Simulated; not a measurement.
# AcCl3 (P6_3/m): S_Cl, q = 0

One charge state (0) of a substitutional impurity in AcCl3 (P6_3/m), run in a cell of 48 host atoms with 1 Cl taken out and 1 S put in.

Main program and level: unnamed code; plane-wave PAW DFT, PBEsol; relaxation and single points of a defect supercell.

### Step 1. The starting structure

The cell holds 48 atoms: 12 Ac, 35 Cl and 1 S. Cell: a = 13.170 Å, b = 13.170 Å, c = 8.994 Å, α = 90.0°, β = 90.0°, γ = 120.0°. It derives from AcCl3 (space group P6_3/m). Nearest the centre at fractional (0.594, 0.492, 0.625): S47 at 0.00 Å, Ac29 at 3.00 Å, Ac27 at 3.01 Å, Ac3 at 3.01 Å, Cl44 at 3.44 Å, Cl20 at 3.44 Å, Cl36 at 3.47 Å, Cl38 at 3.47 Å.

Structure file:

```xyz
48
Lattice="11.4055 6.5849 0.0000 -11.4055 6.5849 0.0000 0.0000 0.0000 8.9940" Properties=species:S:1:pos:R:3 pbc="T T T"
Ac   -3.8018    2.1950    3.3728
Ac    3.8018    2.1950    3.3728
Ac    0.0000    8.7799    3.3728
Ac   -7.6036    4.3900    1.1243
Ac    0.0000    4.3900    1.1243
Ac    7.6036    4.3900    1.1243
Cl   -5.6104    4.5883    3.3728
Cl    1.9933    4.5883    3.3728
Cl   -1.8085   11.1733    3.3728
Cl   -2.9770    4.0204    1.1243
Cl    4.6267    4.0204    1.1243
Cl    0.8248   10.6054    1.1243
Cl    1.8085    1.9966    1.1243
Cl   -1.9933    8.5816    1.1243
Cl    5.6104    8.5816    1.1243
Cl   -0.8248    2.5645    3.3728
Cl   -4.6267    9.1495    3.3728
Cl    2.9770    9.1495    3.3728
Cl   -8.7721    6.0170    3.3728
Cl   -1.1684    6.0170    3.3728
Cl    6.4352    6.0170    3.3728
Cl   -6.4352    7.1529    1.1243
Cl    1.1684    7.1529    1.1243
Cl    8.7721    7.1529    1.1243
Ac   -3.8018    2.1950    7.8698
Ac    3.8018    2.1950    7.8698
Ac    0.0000    8.7799    7.8698
Ac   -7.6036    4.3900    5.6213
Ac    0.0000    4.3900    5.6213
Ac    7.6036    4.3900    5.6213
Cl   -5.6104    4.5883    7.8698
Cl    1.9933    4.5883    7.8698
Cl   -1.8085   11.1733    7.8698
Cl   -2.9770    4.0204    5.6213
Cl    4.6267    4.0204    5.6213
Cl    0.8248   10.6054    5.6213
Cl    1.8085    1.9966    5.6213
Cl   -1.9933    8.5816    5.6213
Cl    5.6104    8.5816    5.6213
Cl   -0.8248    2.5645    7.8698
Cl   -4.6267    9.1495    7.8698
Cl    2.9770    9.1495    7.8698
Cl   -8.7721    6.0170    7.8698
Cl   -1.1684    6.0170    7.8698
Cl    6.4352    6.0170    7.8698
Cl   -6.4352    7.1529    5.6213
S     1.1684    7.1529    5.6213
Cl    8.7721    7.1529    5.6213
```

Known beforehand: the electronic dielectric constant, (3.43, 3.43, 3.72), and the static one, (7.27, 7.27, 9.66), from a response run on this crystal (DFPT, PBEsol) at that run's own cell.

The cell's shortest repeat is 9.0 Å.

Spin is on, and the cell's moment is fixed at 1 μB.

### Step 2. Relaxation, PBEsol

Each atom starts 0.03 Å or so off its site in a random direction: a symmetric start keeps its symmetry, and would miss off-centre moves and Jahn–Teller distortions. Forces are taken at the zone centre alone. The electron count is odd, so at least one spin is unpaired; this run locks the moment at 1 μB.

q0_M1.relax/input.yaml

```yaml
crystal:
  lattice:
    - [11.40546705, 6.58494953, 0.0]
    - [-11.4054671, 6.58494944, 0.0]
    - [0.0, 0.0, 4.49702315]
  atoms:
    - { symbol: Ac, position: [0.0, 0.33333333, 0.75] }
    - { symbol: Ac, position: [0.33333333, 0.0, 0.75] }
    - { symbol: Ac, position: [0.66666667, 0.66666667, 0.75] }
    - { symbol: Ac, position: [0.0, 0.66666667, 0.25] }
    - { symbol: Ac, position: [0.33333333, 0.33333333, 0.25] }
    - { symbol: Ac, position: [0.66666667, 0.0, 0.25] }
    - { symbol: Cl, position: [0.10244526, 0.59434648, 0.75] }
    - { symbol: Cl, position: [0.43577859, 0.26101315, 0.75] }
    - { symbol: Cl, position: [0.76911192, 0.92767981, 0.75] }
    - { symbol: Cl, position: [0.17476544, 0.43577859, 0.25] }
    - { symbol: Cl, position: [0.50809878, 0.10244526, 0.25] }
    - { symbol: Cl, position: [0.84143211, 0.76911192, 0.25] }
    - { symbol: Cl, position: [0.23088808, 0.07232019, 0.25] }
    - { symbol: Cl, position: [0.56422141, 0.73898685, 0.25] }
    - { symbol: Cl, position: [0.89755474, 0.40565352, 0.25] }
    - { symbol: Cl, position: [0.15856789, 0.23088808, 0.75] }
    - { symbol: Cl, position: [0.49190122, 0.89755474, 0.75] }
    - { symbol: Cl, position: [0.82523456, 0.56422141, 0.75] }
    - { symbol: Cl, position: [0.07232019, 0.84143211, 0.75] }
    - { symbol: Cl, position: [0.40565352, 0.50809878, 0.75] }
    - { symbol: Cl, position: [0.73898685, 0.17476544, 0.75] }
    - { symbol: Cl, position: [0.26101315, 0.82523456, 0.25] }
    - { symbol: Cl, position: [0.59434648, 0.49190122, 0.25] }
    - { symbol: Cl, position: [0.92767981, 0.15856789, 0.25] }
  supercell: [1, 1, 2]
  defects: [{ substitution: { at: 46, symbol: S } }]
basis:
  ecutwfc: 420
  xc_grid: 2
hamiltonian:
  xc: pbesol
kpoints:
  mp_grid: { grid: [1, 1, 1] }
magnetization:
  spin_polarized: true
  initial_magnetization: 1
  spin_locking: { lock_magnetization: hard }
scf:
  occupations: { method: fixed }
  max_iter: 60
output:
  forces: true
  charged_corrections: { epsilon: [3.43, 3.43, 3.72], static_epsilon: [7.27, 7.27, 9.66] }
relax:
  f_tol: 0.02
  max_steps: 80
  random_displacement: { amplitude: 0.03, seed: 8416 }
checkpoint:
  write: "../q0_M1.relax.run"
  compress: false
  write_wavefunctions: true
  write_every: 100000
```

Started as:

```sh
$ dft run input.yaml --threads 4 --pin off --max-ram 7536MiB --backend cpu --events-out ev --progress --plain --runs-dir out
```

Numbers of over 12 decimals in the logs are rounded to 6 here.

The log of the run:

```text
[... repeated set-up lines and file paths are left out, and long positions are rounded to six places ...]
Warning: basis.ecutwfc = 420 eV is below the records' recommended 590 eV, and the density's cutoff is lower with it unless basis.ecutrho_ratio is high enough to keep the records' density cutoff: compare with a run at a higher cutoff
Engine: dft, aarch64-unknown-linux-gnu
Pseudopotentials: kind: paw
Pseudopotential: Ac, paw, valence charge 21, recommended cutoff 590 eV (normal), Ac.paw
Pseudopotential: Cl, paw, valence charge 7, recommended cutoff 420 eV (normal), Cl.paw
Pseudopotential: S, paw, valence charge 6, recommended cutoff 420 eV (normal), S.paw
Functional definition: PBEsol
  exchange = pbesol_x
  correlation = pbesol_c
Crystal: 48 atoms, lattice volume = 1350.985 Å³
Basis set: ecut = 420 eV, 26359 PW (Γ), exchange–correlation on 200×200×144 points (8 copies of the dense FFT grid, shifted against one another)
Bands: 303, of which v1, the nominal top of the filled ones, is band 252 counted from 1 (251 counted from 0)
Symmetry: 1 space group operations
k-points: 1
Non-local potential: Ac, projectors of the file, l = 0: 3, l = 1: 3, l = 2: 3, l = 3: 3
Non-local potential: Cl, projectors of the file, l = 0: 2, l = 1: 2, l = 2: 2
Non-local potential: S, projectors of the file, l = 0: 2, l = 1: 2, l = 2: 2
PAW form: soft (Blöchl's): semilocal exchange-correlation on the pseudo side does not see the compensation charge
PAW frozen core: Ac, regenerated for the run's functional, and the local potential with it (the file was generated under x = pbe(κ = 0.804, μ = 0.219515), c = pbe(β = 0.066725))
PAW frozen core: Cl, regenerated for the run's functional, and the local potential with it (the file was generated under x = pbe(κ = 0.804, μ = 0.219515), c = pbe(β = 0.066725))
PAW frozen core: S, regenerated for the run's functional, and the local potential with it (the file was generated under x = pbe(κ = 0.804, μ = 0.219515), c = pbe(β = 0.066725))
PAW one-centre angular grid: Ac, 590 points (default); XC on 64 Gauss nodes
PAW one-centre angular grid: Cl, 110 points (default); XC on 64 Gauss nodes
PAW one-centre angular grid: S, 110 points (default); XC on 64 Gauss nodes
Initial density: superposition of atomic densities (chi_scale 0.1, normalization cell, long waves kept (reshape's long-wave potential 0.16 eV rms))
Starting moments: Σ|m| = 1 μB on 48 of 48 sites
Initial wavefunctions: pseudopotential atomic-orbital guess
Functional: x = pbesol(κ = 0.804, μ = 0.123457), c = pbesol(β = 0.046)
SCF iter   1: F=—  HF=-228486.013033 eV  |F-HF|=—  |Δ(HF+E_count)|=         —  Δρ=3.73e-2 (↑3.64e-2 ↓3.73e-2)  dr2=2.12e2  dr2_m=2.43e-2  M=1.000 μB ∫|m|=1.038 μB  β_m=0.30  ethr=3.10e-3  ⟨swp⟩=17.0  Hψ=3506  notcnv=0  defer=100
preconditioner: auto → Resta (q_TF=auto, 2.314 Å⁻¹)  ε∞=4.1  [insulator: Δε(μ)=0.019 eV  Ē_g=10.941 eV  n_scr=282 (ndim 8)  ℏωp=19.1 eV  f_vac=0.089  ε∞_Penn≈4.1  vacuum switching on, ρ_ref=8.7e-3 e/Å³]
spin=Collinear: Resta preconditioning applied to the charge; magnetization (m = ρ↑ − ρ↓) channel mixes plain (no charge-response kernel on spin).
SCF iter   2: F=—  HF=-228445.067348 eV  |F-HF|=—  |Δ(HF+E_count)|=    4.09e1  Δρ=1.74e-2 (↑1.65e-2 ↓1.74e-2)  dr2=4.55e1  dr2_m=1.34e-1  M=1.000 μB ∫|m|=1.066 μB  β_m=0.42  ethr=3.10e-3  ⟨swp⟩=12.0  Hψ=2633  notcnv=0  defer=98
SCF iter   3: F=—  HF=-228431.747786 eV  |F-HF|=—  |Δ(HF+E_count)|=    1.33e1  Δρ=6.84e-3 (↑6.57e-3 ↓6.84e-3)  dr2=5.84e0  dr2_m=3.49e-2  M=1.000 μB ∫|m|=1.066 μB  β_m=0.54  ethr=3.10e-3  ⟨swp⟩=6.5  Hψ=1044  notcnv=0  defer=98
SCF iter   4: F=—  HF=-228430.174610 eV  |F-HF|=—  |Δ(HF+E_count)|=    1.57e0  Δρ=2.73e-3 (↑2.61e-3 ↓2.73e-3)  dr2=4.11e-1  dr2_m=4.62e-3  M=1.000 μB ∫|m|=1.077 μB  β_m=0.70  ethr=1.16e-3  ⟨swp⟩=4.5  Hψ=1013  notcnv=0  defer=95
SCF iter   5: F=—  HF=-228430.570543 eV  |F-HF|=—  |Δ(HF+E_count)|=   3.96e-1  Δρ=7.61e-4 (↑7.37e-4 ↓7.61e-4)  dr2=3.49e-2  dr2_m=9.92e-5  M=1.000 μB ∫|m|=1.082 μB  β_m=0.83  ethr=8.18e-5  ⟨swp⟩=5.0  Hψ=898  notcnv=0  defer=100
SCF iter   6: F=—  HF=-228430.644915 eV  |F-HF|=—  |Δ(HF+E_count)|=   7.44e-2  Δρ=2.47e-4 (↑2.26e-4 ↓2.47e-4)  dr2=4.89e-3  dr2_m=2.52e-5  M=1.000 μB ∫|m|=1.081 μB  β_m=0.91  ethr=6.94e-6  ⟨swp⟩=6.5  Hψ=753  notcnv=0  defer=100
SCF iter   7: F=—  HF=-228430.674360 eV  |F-HF|=—  |Δ(HF+E_count)|=   2.94e-2  Δρ=6.73e-5 (↑5.58e-5 ↓6.73e-5)  dr2=3.44e-4  dr2_m=4.18e-6  M=1.000 μB ∫|m|=1.082 μB  β_m=0.96  ethr=9.73e-7  ⟨swp⟩=3.5  Hψ=836  notcnv=0  defer=99
SCF iter   8: F=—  HF=-228430.681885 eV  |F-HF|=—  |Δ(HF+E_count)|=   7.53e-3  Δρ=2.20e-5 (↑1.86e-5 ↓2.20e-5)  dr2=4.15e-5  dr2_m=5.57e-7  M=1.000 μB ∫|m|=1.082 μB  β_m=0.95  ethr=6.83e-8  ⟨swp⟩=2.0  Hψ=854  notcnv=0  defer=99
SCF iter   9: F=—  HF=-228430.682705 eV  |F-HF|=—  |Δ(HF+E_count)|=   8.19e-4  Δρ=8.14e-6 (↑5.79e-6 ↓8.14e-6)  dr2=5.50e-6  dr2_m=9.35e-8  M=1.000 μB ∫|m|=1.082 μB  β_m=0.95  ethr=1.99e-9  ⟨swp⟩=5.0  Hψ=1842  notcnv=0
SCF iter  10: F=-228430.682758 eV  HF=-228430.682754 eV  |F-HF|=3.80e-6  |Δ(HF+E_count)|=   4.97e-5  Δρ=1.58e-6 (↑1.53e-6 ↓1.58e-6)  dr2=1.25e-7  dr2_m=3.14e-9  M=1.000 μB ∫|m|=1.082 μB  ethr=1.09e-9  ⟨swp⟩=3.0  Hψ=1405  notcnv=0
SCF 1 converged in 10 iterations: F = -228430.682758 eV  dr2 = 1.25e-7
  greatest PAW one-centre occupation: 0.994 electrons in one spin orbital (limit 2), on the Ac atom at site 26 (counted from 0), in its partial waves of l = 2
relax step   1: F+E_penalty+E_count = -228430.68275806 eV  Δ(F+E_penalty+E_count) = +0.000e0 eV  max|allowed force component| = 4.088e-1 eV/Å  Δτ_max = 0.0000 Å  (10 SCF iters, dr2 threshold 1.00e-5 eV, accepted)
[... the SCF cycles and remarks between the steps are left out from here to the last step ...]
relax step   2: F+E_penalty+E_count = -228430.74437362 eV  Δ(F+E_penalty+E_count) = -6.162e-2 eV  max|allowed force component| = 5.604e-1 eV/Å  Δτ_max = 0.1550 Å  (7 SCF iters, dr2 threshold 1.04e-5 eV, accepted)
relax step   3: F+E_penalty+E_count = -228430.83551831 eV  Δ(F+E_penalty+E_count) = -9.114e-2 eV  max|allowed force component| = 2.459e-2 eV/Å  Δτ_max = 0.0495 Å  (7 SCF iters, dr2 threshold 1.96e-5 eV, accepted)
relax step   4: F+E_penalty+E_count = -228430.83551833 eV  Δ(F+E_penalty+E_count) = -1.851e-8 eV  max|allowed force component| = 2.463e-2 eV/Å  Δτ_max = 0.0000 Å  (3 SCF iters, accepted)
SCF iter   1: F=—  HF=-228430.835509 eV  |F-HF|=—  |Δ(HF+E_count)|=         —  Δρ=1.68e-4 (↑1.45e-4 ↓1.68e-4)  dr2=1.54e-3  dr2_m=3.26e-5  M=1.000 μB ∫|m|=1.084 μB  β_m=0.30  ethr=1.35e-5  ⟨swp⟩=5.5  Hψ=1051  notcnv=0  defer=99
SCF iter   2: F=—  HF=-228430.835396 eV  |F-HF|=—  |Δ(HF+E_count)|=   1.13e-4  Δρ=1.10e-4 (↑9.50e-5 ↓1.10e-4)  dr2=5.59e-4  dr2_m=1.74e-5  M=1.000 μB ∫|m|=1.084 μB  β_m=0.53  ethr=3.06e-7  ⟨swp⟩=2.0  Hψ=889  notcnv=0  defer=99
SCF iter   3: F=—  HF=-228430.835284 eV  |F-HF|=—  |Δ(HF+E_count)|=   1.12e-4  Δρ=2.48e-5 (↑2.22e-5 ↓2.48e-5)  dr2=1.30e-5  dr2_m=1.20e-6  M=1.000 μB ∫|m|=1.084 μB  β_m=0.63  ethr=1.11e-7  ⟨swp⟩=2.0  Hψ=1016  notcnv=0  defer=96
SCF iter   4: F=—  HF=-228430.836403 eV  |F-HF|=—  |Δ(HF+E_count)|=   1.12e-3  Δρ=5.54e-6 (↑5.16e-6 ↓5.54e-6)  dr2=1.09e-6  dr2_m=7.73e-8  M=1.000 μB ∫|m|=1.084 μB  β_m=0.70  ethr=2.58e-9  ⟨swp⟩=2.0  Hψ=805  notcnv=0  defer=95
iter 5 did not close the SCF: its close was put off for a magnetic moment that had not settled (scf_convergence_deferred on its scf_iter line)
SCF iter   5: F=-228430.836418 eV  HF=-228430.836417 eV  |F-HF|=1.85e-6  |Δ(HF+E_count)|=   1.41e-5  Δρ=1.51e-6 (↑1.41e-6 ↓1.51e-6)  dr2=9.41e-8  dr2_m=5.02e-9  M=1.000 μB ∫|m|=1.084 μB  β_m=0.84  ethr=1.99e-11  ⟨swp⟩=5.0  Hψ=2263  notcnv=0
SCF iter   6: F=-228430.836418 eV  HF=-228430.836418 eV  |F-HF|=1.01e-7  |Δ(HF+E_count)|=   1.77e-6  Δρ=3.80e-7 (↑2.98e-7 ↓3.80e-7)  dr2=4.32e-9  dr2_m=3.61e-10  M=1.000 μB ∫|m|=1.084 μB  ethr=1.87e-11  ⟨swp⟩=2.0  Hψ=1737  notcnv=0
SCF 5 converged in 6 iterations: F = -228430.836418 eV  dr2 = 4.32e-9
relax step   5: F+E_penalty+E_count = -228430.83641850 eV  Δ(F+E_penalty+E_count) = -9.002e-4 eV  max|allowed force component| = 9.735e-3 eV/Å  Δτ_max = 0.0085 Å  (6 SCF iters, accepted)
NSCF: frozen V_eff on 1 k-points
the band table was solved once a step of the walk had ended and its energy, with any forces and stress, was formed, with the checks that follow a solve (3183 applications of the Hamiltonian). They found nothing against the state; [...]
SCF converged after 6 iterations
Stability checked in part: among states of this total moment the steps that led to this state did not find it unstable. No probe was made; neither looks for a lower state of another moment (fixed_total_moment; see scf.lower_state_search)
Magnetization: 1.0000 μB (252.0000 up, 251.0000 down)
Absolute magnetization: 1.0821 μB (∫|ρ↑−ρ↓|, with the PAW one-centre terms)
Spin contamination: 0.0031 ħ² per cell (⟨S²⟩ above its minimum at these occupations)
Per-site moments (μB) at R_I (Å): [(5.038907867443374e-5, 1.236209), (0.000122662, 1.234947), (-0.000398608, 1.232462), [... 45 left out ...]
Free energy (F): -228430.836418 eV
Harris-Foulkes:  -228430.836418 eV  (|F-HF|=1.01e-7)
Internal energy: -228430.836418 eV  (E = F + TS)
E sigma→0 (E₀):  -228430.836418 eV
Fermi energy:    5.570454 (↑ 5.353273, ↓ 5.570454) eV
--- Per-component energies (eV) ---
  E_band       = -9076.195282
  E_kinetic    = 10519.929395
  E_local      = -59245.468748  (includes V_loc(G=0)·N_el)
  E_nonlocal   = 8659.400807
  E_hartree    = 21591.508310
  E_xc         = -11185.313117
  E_vxc        = -7040.378617  (∫ρ·V_xc dr)
  E_paw        = -160791.059825  (= ΣΔE_a)
  E_vpaw       = -5153.553645  (= ΣTr[D̂ρ^β])
  E_aug_tail   = 0.859553  (compensation charges beyond the density's cutoff)
  E_ewald      = -37986.353573
  E_core_change = 5.660780  (= ΣΔE_core)
  E_smearing   = -0.000000  (= −TS)
  E_closure    = 0.000000  (closes the sum)
  Σ components = -228430.836418   (vs F -228430.836418, Δ=0.00e0)
--- Forces (eV/Å), atoms counted from 1 ---
  atom   1  Ac     0.00342870    -0.00361921    -0.00272546
  atom   2  Ac    -0.00148331    -0.00882540    -0.00143895
  atom   3  Ac    -0.00134935     0.00257642     0.00181418
  [... 14 atoms left out ...]
  atom  18  Cl     0.00096615    -0.00238688    -0.00134413
  [... 1 atom left out ...]
  atom  20  Cl     0.00147634     0.00259545    -0.00170559
  [... 6 atoms left out ...]
  atom  27  Ac    -0.00168992     0.00469447    -0.00060103
  [... 1 atom left out ...]
  atom  29  Ac    -0.00838765    -0.00338454     0.00254881
  [... 6 atoms left out ...]
  atom  36  Cl     0.00065781     0.00293230    -0.00108771
  [... 1 atom left out ...]
  atom  38  Cl     0.00379203    -0.00306180    -0.00052064
  [... 3 atoms left out ...]
  atom  42  Cl    -0.00007996    -0.00365695     0.00044453
  [... 1 atom left out ...]
  atom  44  Cl    -0.00013386     0.00108881     0.00213500
  [... 2 atoms left out ...]
  atom  47  S      0.00108596    -0.00797134    -0.00016433
  [... 1 atom left out ...]
  max |Σ_I F_I| component: 7.92e-6 eV/Å
--- Band table (eV) ---
  k-point 0 ↑: bands = ["-67.0594", "-67.0592", "-67.0561", "-67.0557", [... 295 left out ...] "11.7694", "11.8041", "11.9134", "11.9175"]
  k-point 0 ↓: bands = ["-67.0591", "-67.0587", "-67.0557", "-67.0553", [... 295 left out ...] "11.7796", "11.8166", "11.9182", "11.9210"]
--- Relaxed structure (5 steps of the walk, 5 accepted, 0 SCFs on fresh bases) ---
  F+E_penalty+E_count = -228430.83641850 eV   max|allowed force component| = 9.735e-3 eV/Å
  atoms:
    - { symbol: Ac, position: [0.000333, 0.333690, 0.375300] }
    - { symbol: Ac, position: [0.333604, -0.000516, 0.375093] }
    - { symbol: Ac, position: [0.670427, 0.670256, 0.373265] }
    [... 14 atoms left out ...]
    - { symbol: Cl, position: [0.824257, 0.563127, 0.378004] }
    [... 1 atom left out ...]
    - { symbol: Cl, position: [0.405798, 0.507799, 0.377052] }
    [... 6 atoms left out ...]
    - { symbol: Ac, position: [0.670459, 0.670222, 0.877378] }
    [... 1 atom left out ...]
    - { symbol: Ac, position: [0.328865, 0.328171, 0.625267] }
    [... 6 atoms left out ...]
    - { symbol: Cl, position: [0.846296, 0.774292, 0.625388] }
    [... 1 atom left out ...]
    - { symbol: Cl, position: [0.565126, 0.737359, 0.625351] }
    [... 3 atoms left out ...]
    - { symbol: Cl, position: [0.824328, 0.563133, 0.872779] }
    [... 1 atom left out ...]
    - { symbol: Cl, position: [0.405917, 0.507802, 0.873503] }
    [... 2 atoms left out ...]
    - { symbol: S, position: [0.587920, 0.499636, 0.625304] }
    [... 1 atom left out ...]
```

Run time: 2.2 min. Hardware: 4 threads of Arm Neoverse V1, shared host; peak memory 3.6 GiB; 8.7 min of CPU time.

Relaxation path:

| step | energy less that of the first step (eV) | largest force component (eV/Å) |
| --- | --- | --- |
| 1 | 0.0000 | 0.4088 |
| 2 | -0.0616 | 0.5604 |
| 3 | -0.1528 | 0.0246 |
| 4 | -0.1528 | 0.0246 |
| 5 | -0.1537 | 0.0097 |

The atoms that moved most (Å, from the sites as typed, ahead of the random displacement, the mean shift of all atoms taken out):

| atom | dx | dy | dz | length |
| --- | --- | --- | --- | --- |
| S47 | -0.161 | 0.003 | 0.000 | 0.161 |
| Ac29 | 0.009 | -0.069 | -0.001 | 0.069 |
| Cl36 | -0.003 | 0.061 | 0.000 | 0.061 |
| Cl12 | 0.022 | 0.046 | 0.000 | 0.051 |
| Ac3 | 0.003 | 0.043 | -0.019 | 0.047 |
| Ac27 | 0.003 | 0.043 | 0.018 | 0.047 |
| Cl37 | 0.015 | -0.044 | 0.001 | 0.047 |
| Cl16 | 0.002 | -0.022 | -0.027 | 0.035 |

The largest force component ends at 0.0097 eV/Å, within the tolerance of 0.02 eV/Å. The energy fell by 0.15 eV, counted from the randomly displaced start.

Neighbours of S47 at the end:

| atom | distance (Å) |
| --- | --- |
| Ac27 | 2.988 |
| Ac3 | 2.988 |
| Ac29 | 3.006 |
| Cl38 | 3.291 |
| Cl44 | 3.316 |
| Cl20 | 3.318 |
| Cl36 | 3.515 |
| Cl8 | 3.564 |
| Cl32 | 3.564 |
| Cl18 | 3.568 |
| Cl42 | 3.570 |

(Continued in part 2 of 2.)

[Logs are printed without paths, hosts, clocks, repeated set-up lines and the standing remarks that a program may print on its own settings, such as how far it seeks lower states.]

[Hosts, paths, dates, database ids (printed as entryN), source tags and the programs' standing remarks are cut or masked in the printed files.]

[A defect's name tells the site on which it was built; relaxed atoms can leave that site.]

[For some hosts the program warned that the k-mesh of the response run may be too coarse for force constants and the static dielectric constant; such warnings are not shown here.]
